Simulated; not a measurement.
# Charge state −1 of V_Mg in MgF2 (P4_2/mnm), part 2 of 2

One charge state (−1) of a vacancy in MgF2 (P4_2/mnm), run in a cell of 96 host atoms with 1 Mg taken out.

Plane-wave PAW DFT, PBEsol; relaxation and single points of a defect supercell at fixed charge in a uniform background.

So far: Set-up; Relaxing the atoms, PBEsol.

## Step 3: Single point

Level of this step: plane-wave PAW DFT, PBEsol; single point of a charged defect supercell on the structure relaxed with PBEsol; PAW set soft_1.

The relaxed structure is kept and the sampling changed to a 2×2×2 shifted mesh. This run also reports how far each state near the gap is spread, and the spin density at the nuclei.

The sampling is now a 2×2×2 shifted mesh.

qm1_M1.point/input.yaml

```yaml
crystal:
  checkpoint: "../qm1_M1.relax.run"
  host: checkpoint
total_charge: -1
basis:
  ecutwfc: 420
  xc_grid: 2
hamiltonian:
  xc: pbesol
  pseudopotentials: { kind: paw, paw: { folder: soft_1 }, xc_functional: pbe }
kpoints:
  mp_grid: { grid: [2, 2, 2], shift: [0.5, 0.5, 0.5] }
magnetization:
  spin_polarized: true
  initial_magnetization: 1
  spin_locking: { lock_magnetization: hard }
scf:
  occupations: { method: fermi_dirac, width: 0.01 }
  max_iter: 80
output:
  forces: true
  eigenvalues: true
  charged_corrections:
    epsilon: [2.03, 2.03, 2.06]
    static_epsilon: [5.73, 5.73, 4.84]
    defect_position: [0.5, 0.5, 0.5]
  eigenstates: { localisation: true }
  populations: true
  efg: {}
checkpoint:
  read: "../qm1_M1.relax.run"
  write: "../qm1_M1.point.run"
  compress: false
  write_wavefunctions: false
  write_every: 100000
```

Started as:

```console
> dft run input.yaml --threads 8 --pin off --max-ram 15073MiB --backend cpu --events-out ev --progress --plain --runs-dir out
```

Numbers of over 12 decimals in the logs are rounded to 6 here.

Log:

```text
[...]
crystal.checkpoint: the structure is that of <dir>, a `relax` run, at its step 6: its result, under pbesol at a charge of -1 e; 95 atoms read, 0 with a starting moment; crystal.structure_sha256 for this input is
[...]
Crystal: 95 atoms, lattice volume = 1055.056 Å³
Basis set: ecut = 420 eV, 20593 PW (Γ), exchange–correlation on 150×150×180 points (8 copies of the dense FFT grid, shifted against one another)
Bands: 475, of which v1, the nominal top of the filled ones, is band 380 counted from 1 (379 counted from 0)
Symmetry: 1 space group operations
[...]
k-points: 4 of 8 (time reversal used)
[...]
Stability of the state it starts from, as read at its close in the collinear treatment: not read negative (Ritz values of 1 − χ₀K, real part plus size of imaginary part, from 0.75 to 0.89, by its mixing steps under no symmetry); [...]
Starting moments: Σ|m| = 1 μB on 95 of 95 sites; this step starts from the density that it was given
[...]
iter 1 solved again at ethr=1.97e-6 eV; its pass at ethr=3.10e-3 eV (dr2=1.49e-2 eV) is discarded
SCF iter   1: F=—  HF=-110646.982514 eV  |F-HF|=—  |Δ(HF+E_count)|=         —  Δρ=2.44e-3 (↑3.01e-5 ↓2.44e-3)  dr2=1.48e-2  dr2_m=1.44e-2  M=1.000 μB ∫|m|=1.060 μB  β_m=0.30  ethr=1.97e-6  ⟨swp⟩=9.0  Hψ=26556  notcnv=0
[...]
spin=Collinear: Kerker preconditioning applied to the charge; magnetization (m = ρ↑ − ρ↓) channel mixes plain (no charge-response kernel on spin).
SCF iter   2: F=—  HF=-110646.982524 eV  |F-HF|=—  |Δ(HF+E_count)|=   1.06e-5  Δρ=1.80e-3 (↑7.16e-5 ↓1.80e-3)  dr2=8.36e-3  dr2_m=7.99e-3  M=1.000 μB ∫|m|=1.060 μB  β_m=0.65  ethr=1.95e-6  ⟨swp⟩=1.5  Hψ=4592  notcnv=0
[...]
SCF iter  30: F=-110646.982640 eV  HF=-110646.982640 eV  |F-HF|=1.20e-8  |Δ(HF+E_count)|=   5.34e-9  Δρ=6.39e-7 (↑2.76e-7 ↓6.39e-7)  dr2=1.66e-8  dr2_m=7.27e-10  M=1.000 μB ∫|m|=1.059 μB  ethr=1.24e-11  ⟨swp⟩=1.8  Hψ=8582  notcnv=0
SCF 1 converged in 30 iterations: F = -110646.982640 eV  dr2 = 1.66e-8
[...]
SCF converged after 30 iterations
[...]
Magnetization: 1.0000 μB (380.0000 up, 379.0000 down)
Absolute magnetization: 1.0594 μB (∫|ρ↑−ρ↓|, with the PAW one-centre terms)
[...]
Per-site moments (μB) at R_I (Å): [(-1.8752991743660657e-5, 0.816258), (-0.000303597, 0.798807), (-4.1986836094146584e-7, 0.823048), [... 92 left out ...]
Free energy (F): -110646.982640 eV
[...]
Internal energy: -110646.972153 eV  (E = F + TS)
E sigma→0 (E₀):  -110646.977396 eV
Entropy (-TS):   -0.010487 eV (-0.110 meV/atom)
Fermi energy:    2.289913 (↑ 5.620103, ↓ 2.289913) eV
[...]
--- Forces (eV/Å), atoms counted from 1 ---
  atom   1  Mg    -0.00137624    -0.00141831     0.01300387
  atom   2  Mg    -0.00382410    -0.00496151    -0.01105060
  [... 11 atoms left out ...]
  atom  14  Mg     0.00565353     0.00572072    -0.02889720
  [... 1 atom left out ...]
  atom  16  Mg     0.00702227     0.01099429    -0.00434012
  [... 3 atoms left out ...]
  atom  20  F     -0.00070813    -0.01042836    -0.02631608
  [... 3 atoms left out ...]
  atom  24  F     -0.00753687    -0.00315444    -0.02384894
  [... 51 atoms left out ...]
  atom  76  Mg    -0.01192008    -0.00837717     0.00312704
  atom  77  F      0.01495762     0.01586943    -0.00137115
  [... 1 atom left out ...]
  atom  79  F      0.01017809     0.00081814     0.02605629
  [... 3 atoms left out ...]
  atom  83  F      0.00234727     0.00913931     0.02461862
  [... 1 atom left out ...]
  atom  85  Mg     0.00649498     0.00586608     0.01350540
  [... 6 atoms left out ...]
  atom  92  F     -0.01636011    -0.01769888     0.00267653
  [... 3 atoms left out ...]
  max |Σ_I F_I| component: 1.47e-5 eV/Å
--- PAW observables at the nuclei: V_zz in 10²¹ V/m², potentials from the cell's mean, atoms counted from 1 ---
  [... 26 lines on atoms farther from the defect left out ...]
  atom  14  Mg V_zz =    -0.885861   η = 0.7256   by run symmetry: allowed
            electrostatic potential = -1099.988755 V   contact ρ = 7790.636862 e/Å³   contact ρ_s (e/Å³): all electrons -0.016974, valence -0.016781
  [... 2 lines on atoms farther from the defect left out ...]
  atom  16  Mg V_zz =    +0.481719   η = 0.0383   by run symmetry: allowed
[...]
atom  20  F  V_zz =    -3.313249   η = 0.3551   by run symmetry: allowed
[...]
atom  24  F  V_zz =    -3.294107   η = 0.3700   by run symmetry: allowed
[...]
atom  76  Mg V_zz =    +0.481043   η = 0.0374   by run symmetry: allowed
[...]
atom  77  F  V_zz =    +5.392939   η = 0.8551   by run symmetry: allowed
[...]
atom  79  F  V_zz =    -3.291558   η = 0.3643   by run symmetry: allowed
[...]
atom  83  F  V_zz =    -3.285705   η = 0.3741   by run symmetry: allowed
[...]
atom  85  Mg V_zz =    -0.894238   η = 0.6927   by run symmetry: allowed
[...]
atom  92  F  V_zz =    +5.357509   η = 0.8613   by run symmetry: allowed
[...]
F Makov-Payne    = n/a  (the rows are of the electrons' constant alone; dft place-levels tells what screens the charge)
[...]
--- Band table (eV; the first three rows and the last of 8) ---
[...]
[... further k-points left out ...]
--- Löwdin populations: 95 sites ---
  site symbol       q [e]    m [muB]
     0     Mg      8.3458    -0.0001
     1     Mg      8.3441    -0.0008
  [... 11 atoms left out ...]
    13     Mg      8.3440    -0.0008
  [... 1 atom left out ...]
    15     Mg      8.3404    -0.0011
  [... 3 atoms left out ...]
    19      F      7.6871     0.1346
  [... 3 atoms left out ...]
    23      F      7.6875     0.1340
  [... 51 atoms left out ...]
    75     Mg      8.3404    -0.0011
    76      F      7.6541     0.1658
  [... 1 atom left out ...]
    78      F      7.6872     0.1345
  [... 3 atoms left out ...]
    82      F      7.6875     0.1340
  [... 1 atom left out ...]
    84     Mg      8.3441    -0.0008
  [... 6 atoms left out ...]
    91      F      7.6547     0.1650
  [... 3 atoms left out ...]
  spilling = 0.004287 (of n_electrons = 759.000000)
```

Elapsed: 7.8 min, on 8 threads of Arm Neoverse V1, shared host; peak memory 9.2 GiB.

In the SCF lines HF is the Harris–Foulkes energy and dr2 the Hartree energy of the density residual, in eV; the loop may stop once dr2 is under the threshold and the program's other checks hold. Hψ counts applications of the Hamiltonian.

Under PBEsol at a 2×2×2 shifted mesh the largest force component on this structure is 0.03 eV/Å.

States next to the filling edge at the first k-point, on the run's own zero (eigenstates.tsv). The participation number counts the atoms that a state is spread over, of 95; bands count from 0.

| spin | band | energy (eV) | occupation | participation | largest share on | share |
| --- | --- | --- | --- | --- | --- | --- |
| down | 373 | 2.106 | 1.00 | 6.8 | F79 | 0.19 |
| down | 374 | 2.164 | 1.00 | 6.4 | F20 | 0.20 |
| down | 375 | 2.171 | 1.00 | 8.6 | F77 | 0.19 |
| down | 376 | 2.218 | 1.00 | 9.3 | F24 | 0.14 |
| down | 377 | 2.245 | 0.99 | 6.1 | F24 | 0.20 |
| down | 378 | 2.297 | 0.33 | 8.4 | F92 | 0.17 |
| down | 379 | 2.318 | 0.06 | 9.2 | F77 | 0.15 |
| down | 380 | 9.151 | 0.00 | 92.3 | F5 | 0.01 |
| down | 381 | 10.571 | 0.00 | 85.9 | F5 | 0.02 |
| down | 382 | 10.950 | 0.00 | 69.5 | F30 | 0.02 |
| down | 383 | 11.014 | 0.00 | 61.2 | F6 | 0.03 |
| up | 374 | 1.927 | 1.00 | 9.1 | F83 | 0.16 |
| up | 375 | 2.006 | 1.00 | 10.1 | F77 | 0.15 |
| up | 376 | 2.031 | 1.00 | 8.9 | F92 | 0.19 |
| up | 377 | 2.038 | 1.00 | 15.0 | F24 | 0.12 |
| up | 378 | 2.048 | 1.00 | 9.3 | F83 | 0.16 |
| up | 379 | 2.082 | 1.00 | 6.7 | F24 | 0.19 |
| up | 380 | 9.147 | 0.00 | 92.4 | F5 | 0.01 |
| up | 381 | 10.567 | 0.00 | 86.2 | F5 | 0.02 |
| up | 382 | 10.944 | 0.00 | 69.9 | F30 | 0.02 |
| up | 383 | 11.009 | 0.00 | 61.6 | F6 | 0.03 |
| up | 384 | 11.090 | 0.00 | 69.5 | F45 | 0.02 |

Valence electrons by atom (Löwdin), nearest atoms first, with the excess over far atoms of the same element, which can also hold differences between inequivalent host sites (the log counts sites from 0):

| atom | distance from the centre (Å) | electrons | excess |
| --- | --- | --- | --- |
| F92 | 2.04 | 7.655 | -0.123 |
| F77 | 2.04 | 7.654 | -0.123 |
| F79 | 2.20 | 7.687 | -0.090 |
| F20 | 2.20 | 7.687 | -0.090 |
| F83 | 2.20 | 7.688 | -0.090 |
| F24 | 2.21 | 7.688 | -0.090 |
| Mg76 | 3.00 | 8.340 | -0.006 |
| Mg16 | 3.00 | 8.340 | -0.006 |

The largest moments in the atoms' spheres: F77 0.15, F92 0.15, F20 0.12, F79 0.12, F83 0.12, F24 0.12 μB.

Contact couplings A = (2/3) μ0 ge μB gN μN ρs / (2S h), for each element's most abundant magnetic isotope:

| atom | isotope | distance from the centre (Å) | contact spin density (e/Å³) | A (MHz) |
| --- | --- | --- | --- | --- |
| F20 | 19F | 2.20 | 0.0310 | 19.3 |
| F79 | 19F | 2.20 | 0.0310 | 19.3 |
| F83 | 19F | 2.20 | 0.0309 | 19.3 |
| F24 | 19F | 2.21 | 0.0309 | 19.3 |
| F77 | 19F | 2.04 | 0.0248 | 15.4 |
| F92 | 19F | 2.04 | 0.0247 | 15.4 |
| F81 | 19F | 4.59 | -0.00391 | -2.4 |
| F88 | 19F | 4.59 | -0.00390 | -2.4 |
| F18 | 19F | 3.68 | -0.00301 | -1.9 |
| F82 | 19F | 3.67 | -0.00301 | -1.9 |

From the caveats of place-levels on the PBEsol run of this state at a 2×2×2 shifted mesh, each cut to its opening words:

- charge −1 (1 μB): it parts from the run at its places by a charge that spreads by about 1.8 Å along one vector (1.6 Å or more is wide), by the spins about the atoms, where the [...]
- charge −1 (1 μB): its alignment with the host at atomic sites is doubtful: the mean over the far sites moves by -0.0501 eV from their farther parts to their nearer, more than [...]

## Step 4: What came out

| Item | Value |
| --- | --- |
| charge | −1 |
| total moment | 1.00 μB, locked in the input |
| energy gained in the first finished relaxation of this state as set up | 1.48 eV, from the randomly displaced start |
| largest displacement from the ideal sites | 0.20 Å |
| atoms nearest to the centre | F 2.04, F 2.04, F 2.20, F 2.20, F 2.20, F 2.21 Å |
| correction by place-levels, image charge and alignment (PBEsol) | 0.59 eV |
| states at the filling edge | filled in part |
| largest moment in an atom's sphere | 0.15 μB on F77; 1 other comes within a tenth of that |

**Reading.** At charge −1 the cell relaxes by 1.48 eV from its start (a figure that depends in part on that start) in its first finished relaxation; after the last one (PBEsol) atoms stand up to 0.20 Å from the ideal sites. place-levels (PBEsol) holds charge −1 at 1 μB, and puts (0/−1) at 0.49 eV and (−1/−2) at 1.62 eV above the valence top, with a gap of 6.89 eV. The energy fell by 1.477 eV from the randomly displaced start; against the sites as typed, F83 ends farthest off, by 0.20 Å, once the mean shift is taken out. Against a neutral run at the same places, place-levels reads the difference in charge as wide (1.84 Å where it is widest against the cell, wide from 1.55 Å); the carrier so read can be that of either run. Under PBEsol at a 2×2×2 shifted mesh, some levels at the filling edge are filled in part, under a smearing of 0.01 eV. Keep in mind: PBEsol makes the gap too small and tends to spread out bound carriers.

[Logs are printed without paths, hosts, clocks, repeated set-up lines and the standing remarks that a program may print on its own settings, such as how far it seeks lower states.]

[Hosts, paths, dates, database ids (printed as entryN), source tags and the programs' standing remarks are cut or masked in the printed files.]

[A defect's name tells the site on which it was built; relaxed atoms can leave that site.]

[For some hosts the program warned that the k-mesh of the response run may be too coarse for force constants and the static dielectric constant; such warnings are not shown here.]
